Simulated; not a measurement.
# Charge state 0 of V_Sr in SrO (Fm-3m)

How does the lattice of SrO (Fm-3m) respond to V_Sr at charge 0, and which states lie at the filling edge? The model is a cell of 64 host atoms with 1 Sr taken out.

Calculated with an electronic-structure code; plane-wave PAW DFT, r2SCAN; relaxation and single points of a defect supercell.

## (1) Set-up

The cell holds 63 atoms: 31 Sr and 32 O. Its edges and angles: a = 10.321 Å, b = 10.321 Å, c = 10.321 Å, α = 90.0°, β = 90.0°, γ = 90.0°. It derives from SrO (space group Fm-3m). Nearest the centre at fractional (0.250, 0.500, 0.500): O16 at 2.58 Å, O30 at 2.58 Å, O31 at 2.58 Å, O23 at 2.58 Å, O28 at 2.58 Å, O60 at 2.58 Å, Sr10 at 3.65 Å, Sr4 at 3.65 Å.

Coordinates:

```xyz
63
Lattice="10.3205 0.0000 0.0000 0.0000 10.3205 0.0000 0.0000 0.0000 10.3205" Properties=species:S:1:pos:R:3 pbc="T T T"
Sr    0.0000    0.0000    2.5801
Sr    0.0000    2.5801    0.0000
Sr    2.5801    0.0000    0.0000
Sr    2.5801    2.5801    2.5801
O     0.0000    0.0000    0.0000
O     0.0000    2.5801    2.5801
O     2.5801    0.0000    2.5801
O     2.5801    2.5801    0.0000
Sr    0.0000    0.0000    7.7404
Sr    0.0000    2.5801    5.1603
Sr    2.5801    0.0000    5.1603
Sr    2.5801    2.5801    7.7404
O     0.0000    0.0000    5.1603
O     0.0000    2.5801    7.7404
O     2.5801    0.0000    7.7404
O     2.5801    2.5801    5.1603
Sr    0.0000    5.1603    2.5801
Sr    0.0000    7.7404    0.0000
Sr    2.5801    5.1603    0.0000
Sr    2.5801    7.7404    2.5801
O     0.0000    5.1603    0.0000
O     0.0000    7.7404    2.5801
O     2.5801    5.1603    2.5801
O     2.5801    7.7404    0.0000
Sr    0.0000    5.1603    7.7404
Sr    0.0000    7.7404    5.1603
Sr    2.5801    7.7404    7.7404
O     0.0000    5.1603    5.1603
O     0.0000    7.7404    7.7404
O     2.5801    5.1603    7.7404
O     2.5801    7.7404    5.1603
Sr    5.1603    0.0000    2.5801
Sr    5.1603    2.5801    0.0000
Sr    7.7404    0.0000    0.0000
Sr    7.7404    2.5801    2.5801
O     5.1603    0.0000    0.0000
O     5.1603    2.5801    2.5801
O     7.7404    0.0000    2.5801
O     7.7404    2.5801    0.0000
Sr    5.1603    0.0000    7.7404
Sr    5.1603    2.5801    5.1603
Sr    7.7404    0.0000    5.1603
Sr    7.7404    2.5801    7.7404
O     5.1603    0.0000    5.1603
O     5.1603    2.5801    7.7404
O     7.7404    0.0000    7.7404
O     7.7404    2.5801    5.1603
Sr    5.1603    5.1603    2.5801
Sr    5.1603    7.7404    0.0000
Sr    7.7404    5.1603    0.0000
Sr    7.7404    7.7404    2.5801
O     5.1603    5.1603    0.0000
O     5.1603    7.7404    2.5801
O     7.7404    5.1603    2.5801
O     7.7404    7.7404    0.0000
Sr    5.1603    5.1603    7.7404
Sr    5.1603    7.7404    5.1603
Sr    7.7404    5.1603    5.1603
Sr    7.7404    7.7404    7.7404
O     5.1603    5.1603    5.1603
O     5.1603    7.7404    7.7404
O     7.7404    5.1603    7.7404
O     7.7404    7.7404    5.1603
```

Known beforehand: the electronic dielectric constant, 3.86, and the static one, 21.43, computed on the host (DFPT, PBEsol, on the r2SCAN cell), and a cell off the functional's own equilibrium shifts the ionic part.

The cell's shortest repeat is 10.3 Å.

## (2) Geometry, r2SCAN

Each atom starts 0.05 Å or so off its site in a random direction: a symmetric start keeps its symmetry, and would miss off-centre moves and Jahn–Teller distortions. Forces are taken at one point at (¼, ¼, ¼).

File q0.relax/input.yaml:

```yaml
crystal:
  lattice:
    - [5.16027195, 0.0, 0.0]
    - [0.0, 5.16027195, 0.0]
    - [0.0, 0.0, 5.16027195]
  atoms:
    - { symbol: Sr, position: [0.0, 0.0, 0.5] }
    - { symbol: Sr, position: [0.0, 0.5, 0.0] }
    - { symbol: Sr, position: [0.5, 0.0, 0.0] }
    - { symbol: Sr, position: [0.5, 0.5, 0.5] }
    - { symbol: O, position: [0.0, 0.0, 0.0] }
    - { symbol: O, position: [0.0, 0.5, 0.5] }
    - { symbol: O, position: [0.5, 0.0, 0.5] }
    - { symbol: O, position: [0.5, 0.5, 0.0] }
  supercell: [2, 2, 2]
  defects: [{ vacancy: 26 }]
basis:
  ecutwfc: 500
  xc_grid: 2
hamiltonian:
  xc: r2scan
  pseudopotentials: { kind: paw, paw: { folder: soft_1 } }
kpoints:
  mp_grid: { grid: [1, 1, 1], shift: [0.25, 0.25, 0.25] }
scf:
  occupations: { method: fixed }
  max_iter: 100
output:
  forces: true
  charged_corrections: { epsilon: 3.86, static_epsilon: 21.43 }
relax:
  f_tol: 0.02
  max_steps: 80
  random_displacement: { amplitude: 0.05, seed: 6028 }
checkpoint:
  write: "../q0.relax.run"
  compress: false
  write_wavefunctions: true
  write_every: 100000
```

On the command line:

```console
$ dft run input.yaml --threads 4 --pin off --max-ram 15073MiB --backend cpu --events-out ev --progress --plain --runs-dir out
```

Numbers of over 12 decimals in the logs are rounded to 6 here.

What it wrote:

```text
[... repeated set-up lines and file paths are left out, and long positions are rounded to six places ...]
Engine: dft, aarch64-unknown-linux-gnu
Pseudopotentials: kind: paw
Pseudopotential: Sr, paw, valence charge 10, recommended cutoff 500 eV (meta_gga), soft_1/Sr.paw
Pseudopotential: O, paw, valence charge 6, recommended cutoff 500 eV (meta_gga), soft_1/O.paw
Functional definition: r2SCAN
  parameter k0 = 0.174
  parameter k1 = 0.065
  parameter a1 = 4.9479
  exchange = r2scan_x(k0 = k0, k1 = k1, a1 = a1)
  correlation = r2scan_c
Crystal: 63 atoms, lattice volume = 1099.279 Å³
Basis set: ecut = 500 eV, 28017 PW (Γ), exchange–correlation on 160×160×160 points (8 copies of the dense FFT grid, shifted against one another)
Bands: 314, of which v1, the nominal top of the filled ones, is band 251 counted from 1 (250 counted from 0)
Symmetry: 1 space group operations
k-points: 1
Non-local potential: Sr, projectors of the file, l = 0: 3, l = 1: 2, l = 2: 2
Non-local potential: O, projectors of the file, l = 0: 2, l = 1: 2, l = 2: 1
PAW form: soft (Blöchl's): semilocal exchange-correlation on the pseudo side does not see the compensation charge
PAW frozen core: Sr, regenerated for the run's functional (the file was generated under x = pbe(κ = 0.804, μ = 0.219515), c = pbe(β = 0.066725))
PAW frozen core: O, regenerated for the run's functional (the file was generated under x = pbe(κ = 0.804, μ = 0.219515), c = pbe(β = 0.066725))
PAW one-centre angular grid: Sr, 302 points (default); XC on 160 Gauss nodes
PAW one-centre angular grid: O, 302 points (default); XC on 160 Gauss nodes
Initial density: superposition of atomic densities (chi_scale 0.1, normalization cell, long waves kept (reshape's long-wave potential 0.32 eV rms))
Initial wavefunctions: pseudopotential atomic-orbital guess
Functional: x = r2scan, c = r2scan; τ floored in thin density (d = 2e-4 eV/Å³)
SCF iter   1: F=—  HF=-128505.979226 eV  |F-HF|=—  |Δ(HF+E_count)|=         —  Δρ=7.98e-2  dr2=6.73e1  dr2_τ=2.57e0  ethr=3.10e-3  ⟨swp⟩=7.0  Hψ=1192  notcnv=0  defer=59
preconditioner: auto → Resta (q_TF=auto, 2.394 Å⁻¹)  ε∞=3.2  [insulator: Δε(μ)=0.047 eV  Ē_g=15.670 eV  n_scr=250 (ndim 8)  ℏωp=23.5 eV  f_vac=0.002  ε∞_Penn≈3.2]
SCF iter   2: F=—  HF=-128502.961812 eV  |F-HF|=—  |Δ(HF+E_count)|=    3.02e0  Δρ=4.63e-2  dr2=2.93e1  dr2_τ=2.91e0  ethr=3.10e-3  ⟨swp⟩=4.0  Hψ=757  notcnv=0  defer=59
SCF iter   3: F=—  HF=-128502.184058 eV  |F-HF|=—  |Δ(HF+E_count)|=   7.78e-1  Δρ=3.36e-2  dr2=1.50e1  dr2_τ=1.05e0  ethr=3.10e-3  ⟨swp⟩=3.0  Hψ=563  notcnv=0  defer=59
SCF iter   4: F=—  HF=-128501.789460 eV  |F-HF|=—  |Δ(HF+E_count)|=   3.95e-1  Δρ=2.73e-2  dr2=1.04e1  dr2_τ=7.28e-1  ethr=3.00e-3  ⟨swp⟩=3.0  Hψ=453  notcnv=0  defer=59
SCF iter   5: F=—  HF=-128502.148459 eV  |F-HF|=—  |Δ(HF+E_count)|=   3.59e-1  Δρ=3.11e-2  dr2=1.44e1  dr2_τ=8.76e-1  ethr=2.07e-3  ⟨swp⟩=3.0  Hψ=560  notcnv=0  defer=59
SCF iter   6: F=—  HF=-128501.514285 eV  |F-HF|=—  |Δ(HF+E_count)|=   6.34e-1  Δρ=2.09e-2  dr2=7.15e0  dr2_τ=2.77e-1  ethr=2.07e-3  ⟨swp⟩=3.0  Hψ=482  notcnv=0  defer=59
SCF iter   7: F=—  HF=-128501.528998 eV  |F-HF|=—  |Δ(HF+E_count)|=   1.47e-2  Δρ=1.84e-2  dr2=5.26e0  dr2_τ=2.57e-1  ethr=1.43e-3  ⟨swp⟩=1.0  Hψ=335  notcnv=0  defer=59
SCF iter   8: F=—  HF=-128501.300985 eV  |F-HF|=—  |Δ(HF+E_count)|=   2.28e-1  Δρ=1.33e-2  dr2=2.77e0  dr2_τ=1.04e-1  ethr=1.05e-3  ⟨swp⟩=2.0  Hψ=256  notcnv=0  defer=59
SCF iter   9: F=—  HF=-128501.292407 eV  |F-HF|=—  |Δ(HF+E_count)|=   8.58e-3  Δρ=1.47e-2  dr2=3.34e0  dr2_τ=1.60e-1  ethr=5.51e-4  ⟨swp⟩=2.0  Hψ=256  notcnv=0  defer=61
SCF iter  10: F=—  HF=-128501.246339 eV  |F-HF|=—  |Δ(HF+E_count)|=   4.61e-2  Δρ=1.30e-2  dr2=2.75e0  dr2_τ=1.21e-1  ethr=5.51e-4  ⟨swp⟩=2.0  Hψ=258  notcnv=0  defer=59
SCF iter  11: F=—  HF=-128501.211382 eV  |F-HF|=—  |Δ(HF+E_count)|=   3.50e-2  Δρ=9.40e-3  dr2=1.33e0  dr2_τ=1.15e-1  ethr=5.48e-4  ⟨swp⟩=1.0  Hψ=255  notcnv=0  defer=59
SCF iter  12: F=—  HF=-128501.202645 eV  |F-HF|=—  |Δ(HF+E_count)|=   8.74e-3  Δρ=7.36e-3  dr2=8.31e-1  dr2_τ=7.97e-3  ethr=2.65e-4  ⟨swp⟩=1.0  Hψ=335  notcnv=0  defer=60
SCF iter  13: F=—  HF=-128501.217643 eV  |F-HF|=—  |Δ(HF+E_count)|=   1.50e-2  Δρ=1.09e-2  dr2=1.82e0  dr2_τ=7.98e-2  ethr=1.66e-4  ⟨swp⟩=1.0  Hψ=255  notcnv=0  defer=59
SCF iter  14: F=—  HF=-128501.200432 eV  |F-HF|=—  |Δ(HF+E_count)|=   1.72e-2  Δρ=6.97e-3  dr2=7.39e-1  dr2_τ=1.72e-2  ethr=1.66e-4  ⟨swp⟩=1.0  Hψ=255  notcnv=0  defer=59
SCF iter  15: F=—  HF=-128501.225757 eV  |F-HF|=—  |Δ(HF+E_count)|=   2.53e-2  Δρ=1.15e-2  dr2=2.07e0  dr2_τ=7.10e-2  ethr=1.47e-4  ⟨swp⟩=2.0  Hψ=256  notcnv=0  defer=59  recentre
SCF iter  16: F=—  HF=-128501.202163 eV  |F-HF|=—  |Δ(HF+E_count)|=   2.36e-2  Δρ=7.33e-3  dr2=8.29e-1  dr2_τ=2.80e-2  ethr=1.47e-4  ⟨swp⟩=1.0  Hψ=255  notcnv=0  defer=59
SCF iter  17: F=—  HF=-128501.198083 eV  |F-HF|=—  |Δ(HF+E_count)|=   4.08e-3  Δρ=3.30e-3  dr2=1.63e-1  dr2_τ=5.50e-3  ethr=1.47e-4  ⟨swp⟩=1.0  Hψ=255  notcnv=0  defer=59
SCF iter  18: F=—  HF=-128501.199485 eV  |F-HF|=—  |Δ(HF+E_count)|=   1.40e-3  Δρ=6.77e-3  dr2=7.07e-1  dr2_τ=2.50e-2  ethr=3.24e-5  ⟨swp⟩=1.0  Hψ=255  notcnv=0  defer=59  recentre
SCF iter  19: F=—  HF=-128501.197789 eV  |F-HF|=—  |Δ(HF+E_count)|=   1.70e-3  Δρ=3.93e-3  dr2=2.29e-1  dr2_τ=5.27e-3  ethr=3.24e-5  ⟨swp⟩=1.0  Hψ=255  notcnv=0  defer=59
SCF iter  20: F=—  HF=-128501.197472 eV  |F-HF|=—  |Δ(HF+E_count)|=   3.17e-4  Δρ=3.43e-3  dr2=1.79e-1  dr2_τ=5.21e-3  ethr=3.24e-5  ⟨swp⟩=1.0  Hψ=255  notcnv=0  defer=59
SCF iter  21: F=—  HF=-128501.200381 eV  |F-HF|=—  |Δ(HF+E_count)|=   2.91e-3  Δρ=8.54e-3  dr2=1.14e0  dr2_τ=3.72e-2  ethr=3.24e-5  ⟨swp⟩=1.0  Hψ=255  notcnv=0  defer=59  recentre
SCF iter  22: F=—  HF=-128501.198694 eV  |F-HF|=—  |Δ(HF+E_count)|=   1.69e-3  Δρ=5.92e-3  dr2=5.41e-1  dr2_τ=1.53e-2  ethr=3.24e-5  ⟨swp⟩=1.0  Hψ=255  notcnv=0  defer=59
SCF iter  23: F=—  HF=-128501.197088 eV  |F-HF|=—  |Δ(HF+E_count)|=   1.61e-3  Δρ=9.54e-4  dr2=8.71e-3  dr2_τ=2.90e-4  ethr=3.24e-5  ⟨swp⟩=1.0  Hψ=255  notcnv=0  defer=59
SCF iter  24: F=—  HF=-128501.193526 eV  |F-HF|=—  |Δ(HF+E_count)|=   3.56e-3  Δρ=1.16e-3  dr2=1.65e-2  dr2_τ=5.21e-4  ethr=1.74e-6  ⟨swp⟩=1.0  Hψ=255  notcnv=0  defer=59
SCF iter  25: F=—  HF=-128501.193438 eV  |F-HF|=—  |Δ(HF+E_count)|=   8.77e-5  Δρ=6.85e-4  dr2=3.88e-3  dr2_τ=1.00e-4  ethr=1.74e-6  ⟨swp⟩=1.0  Hψ=255  notcnv=0  defer=59
SCF iter  26: F=—  HF=-128501.193484 eV  |F-HF|=—  |Δ(HF+E_count)|=   4.56e-5  Δρ=8.15e-4  dr2=6.17e-3  dr2_τ=1.87e-4  ethr=7.73e-7  ⟨swp⟩=1.0  Hψ=255  notcnv=0  defer=59
[...]
SCF iter  10: F=—  HF=-128502.611641 eV  |F-HF|=—  |Δ(HF+E_count)|=   1.80e-2  Δρ=8.17e-3  dr2=1.04e0  dr2_τ=3.41e-2  ethr=2.83e-5  ⟨swp⟩=1.0  Hψ=255  notcnv=0  defer=59  recentre
[...]
SCF iter  15: F=—  HF=-128502.592398 eV  |F-HF|=—  |Δ(HF+E_count)|=   2.49e-5  Δρ=2.00e-3  dr2=6.11e-2  dr2_τ=1.57e-3  ethr=5.38e-6  ⟨swp⟩=1.0  Hψ=335  notcnv=0  defer=59  recentre
[...]
SCF iter  17: F=—  HF=-128502.592212 eV  |F-HF|=—  |Δ(HF+E_count)|=   1.43e-4  Δρ=8.86e-4  dr2=1.21e-2  dr2_τ=1.60e-3  ethr=5.38e-6  ⟨swp⟩=1.0  Hψ=255  notcnv=0  defer=59
SCF iter  18: F=—  HF=-128502.592252 eV  |F-HF|=—  |Δ(HF+E_count)|=   4.00e-5  Δρ=4.11e-4  dr2=2.91e-3  dr2_τ=1.11e-4  ethr=2.40e-6  ⟨swp⟩=1.0  Hψ=255  notcnv=0  defer=59
SCF iter  19: F=—  HF=-128502.592206 eV  |F-HF|=—  |Δ(HF+E_count)|=   4.66e-5  Δρ=2.50e-4  dr2=1.08e-3  dr2_τ=1.22e-5  ethr=5.80e-7  ⟨swp⟩=1.0  Hψ=255  notcnv=0  defer=59
SCF iter  20: F=—  HF=-128502.592217 eV  |F-HF|=—  |Δ(HF+E_count)|=   1.12e-5  Δρ=2.36e-4  dr2=8.11e-4  dr2_τ=3.04e-5  ethr=2.14e-7  ⟨swp⟩=1.0  Hψ=255  notcnv=0  defer=59
SCF iter  21: F=—  HF=-128502.592189 eV  |F-HF|=—  |Δ(HF+E_count)|=   2.82e-5  Δρ=1.33e-3  dr2=2.72e-2  dr2_τ=9.28e-4  ethr=1.62e-7  ⟨swp⟩=1.0  Hψ=255  notcnv=0  defer=59  recentre
SCF iter  22: F=—  HF=-128502.592041 eV  |F-HF|=—  |Δ(HF+E_count)|=   1.48e-4  Δρ=9.30e-5  dr2=1.19e-4  dr2_τ=1.86e-6  ethr=1.62e-7  ⟨swp⟩=1.0  Hψ=255  notcnv=0  defer=59
SCF iter  23: F=—  HF=-128502.592091 eV  |F-HF|=—  |Δ(HF+E_count)|=   5.01e-5  Δρ=2.27e-5  dr2=6.89e-6  dr2_τ=2.73e-7  ethr=2.37e-8  ⟨swp⟩=1.0  Hψ=255  notcnv=0  defer=59
SCF iter  24: F=—  HF=-128502.588589 eV  |F-HF|=—  |Δ(HF+E_count)|=   3.50e-3  Δρ=5.36e-5  dr2=4.31e-5  dr2_τ=1.41e-6  ethr=1.37e-9  ⟨swp⟩=1.0  Hψ=255  notcnv=0  defer=59
SCF iter  25: F=—  HF=-128502.588589 eV  |F-HF|=—  |Δ(HF+E_count)|=   5.13e-8  Δρ=5.70e-5  dr2=4.93e-5  dr2_τ=1.69e-6  ethr=1.37e-9  ⟨swp⟩=1.0  Hψ=255  notcnv=0  defer=59
SCF iter  26: F=—  HF=-128502.588589 eV  |F-HF|=—  |Δ(HF+E_count)|=   1.32e-7  Δρ=2.32e-5  dr2=7.91e-6  dr2_τ=5.57e-7  ethr=1.37e-9  ⟨swp⟩=1.0  Hψ=255  notcnv=0  defer=59
SCF iter  27: F=—  HF=-128502.588589 eV  |F-HF|=—  |Δ(HF+E_count)|=   6.98e-9  Δρ=3.85e-6  dr2=1.42e-7  dr2_τ=5.60e-8  ethr=1.37e-9  ⟨swp⟩=1.0  Hψ=255  notcnv=0  defer=59
SCF iter  28: F=—  HF=-128502.588589 eV  |F-HF|=—  |Δ(HF+E_count)|=   2.68e-8  Δρ=1.98e-5  dr2=5.68e-6  dr2_τ=1.79e-7  ethr=1.99e-11  ⟨swp⟩=3.0  Hψ=820  notcnv=0
SCF iter  29: F=—  HF=-128502.588589 eV  |F-HF|=—  |Δ(HF+E_count)|=   1.01e-8  Δρ=6.70e-6  dr2=6.47e-7  dr2_τ=1.01e-8  ethr=2.83e-11  ⟨swp⟩=1.0  Hψ=255  notcnv=0  defer=59
SCF iter  30: F=—  HF=-128502.588589 eV  |F-HF|=—  |Δ(HF+E_count)|=   2.87e-9  Δρ=4.39e-6  dr2=2.70e-7  dr2_τ=4.51e-9  ethr=2.83e-11  ⟨swp⟩=1.0  Hψ=255  notcnv=0  defer=59
SCF iter  31: F=-128502.588589 eV  HF=-128502.588589 eV  |F-HF|=2.02e-8  |Δ(HF+E_count)|=  5.82e-11  Δρ=1.33e-6  dr2=2.39e-8  dr2_τ=8.61e-10  ethr=1.99e-11  ⟨swp⟩=2.0  Hψ=653  notcnv=0
SCF 5 converged in 31 iterations: F = -128502.588589 eV  dr2 = 2.39e-8
relax step   5: F+E_penalty+E_count = -128502.58858897 eV  Δ(F+E_penalty+E_count) = -2.791e-3 eV  max|allowed force component| = 9.742e-3 eV/Å  Δτ_max = 0.0131 Å  (31 SCF iters, accepted)
NSCF: frozen V_eff on 1 k-points
the band table was solved once a step of the walk had ended and its energy, with any forces and stress, was formed, with the checks that follow a solve (1614 applications of the Hamiltonian). They found nothing against the state; [...]
iter 1 solved again at ethr=9.87e-12 eV; its pass at ethr=3.10e-3 eV (dr2=4.95e-8 eV) is discarded
SCF iter   1: F=—  HF=-128502.588589 eV  |F-HF|=—  |Δ(HF+E_count)|=         —  Δρ=1.33e-6  dr2=2.39e-8  dr2_τ=8.60e-10  ethr=9.87e-12  ⟨swp⟩=1.0  Hψ=875  notcnv=0
SCF iter   2: F=—  HF=-128502.588589 eV  |F-HF|=—  |Δ(HF+E_count)|=   3.79e-7  Δρ=8.71e-5  dr2=1.17e-4  dr2_τ=3.66e-6  ethr=4.77e-12  ⟨swp⟩=4.0  Hψ=884  notcnv=0  recentre
SCF iter   3: F=-128502.588589 eV  HF=-128502.588589 eV  |F-HF|=2.15e-8  |Δ(HF+E_count)|=   3.79e-7  Δρ=1.34e-6  dr2=2.51e-8  dr2_τ=8.17e-10  ethr=4.77e-12  ⟨swp⟩=3.0  Hψ=887  notcnv=0
SCF 6 converged in 3 iterations: F = -128502.588589 eV  dr2 = 2.51e-8
NSCF: frozen V_eff on 1 k-points
the band table was solved once a step of the walk had ended and its energy, with any forces and stress, was formed, with the checks that follow a solve (1018 applications of the Hamiltonian). They found nothing against the state; [...]
SCF converged after 3 iterations
Free energy (F): -128502.588589 eV
Harris-Foulkes:  -128502.588589 eV  (|F-HF|=2.15e-8)
Internal energy: -128502.588589 eV  (E = F + TS)
E sigma→0 (E₀):  -128502.588589 eV
Fermi energy:    6.968000 eV
--- Per-component energies (eV) ---
  E_band       = -2389.456414
  E_kinetic    = 12733.847439
  E_local      = -28915.632438  (includes V_loc(G=0)·N_el)
  E_nonlocal   = 8865.363529
  E_hartree    = 7923.806792
  E_xc         = -7446.577811
  E_vxc        = -8647.190668  (∫ρ·V_xc dr)
  E_paw        = -89327.786557  (= ΣΔE_a)
  E_vpaw       = -2771.452077  (= ΣTr[D̂ρ^β])
  E_aug_tail   = 0.008680  (compensation charges beyond the density's cutoff)
  E_vtau       = 497.985256  (kinetic-family band-sum trace: ∫τ·v_τ [+ j·A + Jᵃ·Aᵃ] dr)
  E_ewald      = -32330.068986
  E_core_change = -5.549238  (= ΣΔE_core)
  E_smearing   = -0.000000  (= −TS)
  E_closure    = 0.000000  (closes the sum)
  Σ components = -128502.588589   (vs F -128502.588589, Δ=0.00e0)
--- Forces (eV/Å), atoms counted from 1 ---
  atom   1  Sr     0.00621495    -0.00089414     0.00070521
  atom   2  Sr     0.00022984     0.00727478    -0.00033280
  [... 1 atom left out ...]
  atom   4  Sr    -0.00096656    -0.00489609    -0.00103582
  [... 5 atoms left out ...]
  atom  10  Sr    -0.00263421     0.00124515    -0.00115720
  [... 5 atoms left out ...]
  atom  16  O     -0.00013957     0.00092054    -0.00739976
  [... 3 atoms left out ...]
  atom  20  Sr     0.00040374     0.00316431     0.00033480
  [... 2 atoms left out ...]
  atom  23  O      0.00891246     0.00231953    -0.00381819
  [... 3 atoms left out ...]
  atom  27  Sr    -0.00242559     0.00330384     0.00841174
  atom  28  O     -0.00230256    -0.00408514    -0.00633998
  [... 1 atom left out ...]
  atom  30  O     -0.00482209    -0.00062487    -0.00142160
  atom  31  O      0.00452026     0.00167422    -0.00181478
  [... 28 atoms left out ...]
  atom  60  O      0.00341751    -0.00299043     0.00343647
  [... 3 atoms left out ...]
  max |Σ_I F_I| component: 8.11e-2 eV/Å
--- Band table (eV) ---
  k-point 0: bands = ["-26.2194", "-26.1911", "-26.1849", "-26.1816", [... 306 left out ...] "15.1290", "15.2156", "15.2259", "15.3030"]
--- Relaxed structure (5 steps of the walk, 4 accepted, 0 SCFs on fresh bases) ---
  F+E_penalty+E_count = -128502.58858897 eV   max|allowed force component| = 9.742e-3 eV/Å
  atoms:
    - { symbol: Sr, position: [0.000938, 0.000750, 0.250300] }
    - { symbol: Sr, position: [0.001087, 0.251346, -0.000384] }
    [... 1 atom left out ...]
    - { symbol: Sr, position: [0.250279, 0.254420, 0.253753] }
    [... 5 atoms left out ...]
    - { symbol: Sr, position: [0.004067, 0.254704, 0.499537] }
    [... 5 atoms left out ...]
    - { symbol: O, position: [0.248900, 0.231639, 0.500723] }
    [... 3 atoms left out ...]
    - { symbol: Sr, position: [0.250420, 0.746678, 0.253777] }
    [... 2 atoms left out ...]
    - { symbol: O, position: [0.251121, 0.499167, 0.230752] }
    [... 3 atoms left out ...]
    - { symbol: Sr, position: [0.250681, 0.746713, 0.745999] }
    - { symbol: O, position: [-0.018645, 0.501687, 0.498319] }
    [... 1 atom left out ...]
    - { symbol: O, position: [0.252073, 0.499913, 0.768789] }
    - { symbol: O, position: [0.249515, 0.769726, 0.501289] }
    [... 28 atoms left out ...]
    - { symbol: O, position: [0.519381, 0.502398, 0.498796] }
    [... 3 atoms left out ...]
```

Elapsed: 5.9 min, on 4 threads of Arm Neoverse V2, shared host; peak memory 2.8 GiB; 23 min of CPU time.

Relaxation path:

```tsv
step	energy less that of the first step (eV)	largest force component (eV/Å)
1	0.0000	1.3243
2	-1.1974	0.3451
3	-1.3926	0.0565
4	-1.3783	0.1819
5	-1.3954	0.0097
```

Relaxation step 4 was tried and not accepted.

The atoms that moved most (Å, from the sites as typed, ahead of the random displacement, the mean shift of all atoms taken out):

```tsv
atom	dx	dy	dz	length
O16	-0.016	-0.198	0.010	0.199
O30	0.017	-0.009	0.197	0.198
O28	-0.197	0.009	-0.014	0.198
O23	0.007	-0.017	-0.196	0.196
O60	0.195	0.017	-0.009	0.196
O31	-0.010	0.195	0.016	0.196
Sr20	0.000	-0.042	0.042	0.060
Sr25	0.041	0.000	-0.042	0.059
```

The largest force component ends at 0.0097 eV/Å, within the tolerance of 0.02 eV/Å. The energy fell by 1.40 eV, counted from the randomly displaced start.

Neighbours of the ideal centre at the end:

```tsv
atom	distance (Å)
O16	2.770
O28	2.773
O30	2.774
O23	2.779
O60	2.780
O31	2.784
Sr12	3.584
Sr10	3.585
Sr25	3.585
Sr41	3.589
Sr4	3.589
Sr17	3.591
Sr56	3.594
Sr26	3.595
Sr27	3.596
Sr48	3.596
```

(Continued in part 2 of 2.)

[Logs are printed without paths, hosts, clocks, repeated set-up lines and the standing remarks that a program may print on its own settings, such as how far it seeks lower states.]

[Hosts, paths, dates, database ids (printed as entryN), source tags and the programs' standing remarks are cut or masked in the printed files.]

[A defect's name tells the site on which it was built; relaxed atoms can leave that site.]

[For some hosts the program warned that the k-mesh of the response run may be too coarse for force constants and the static dielectric constant; such warnings are not shown here.]
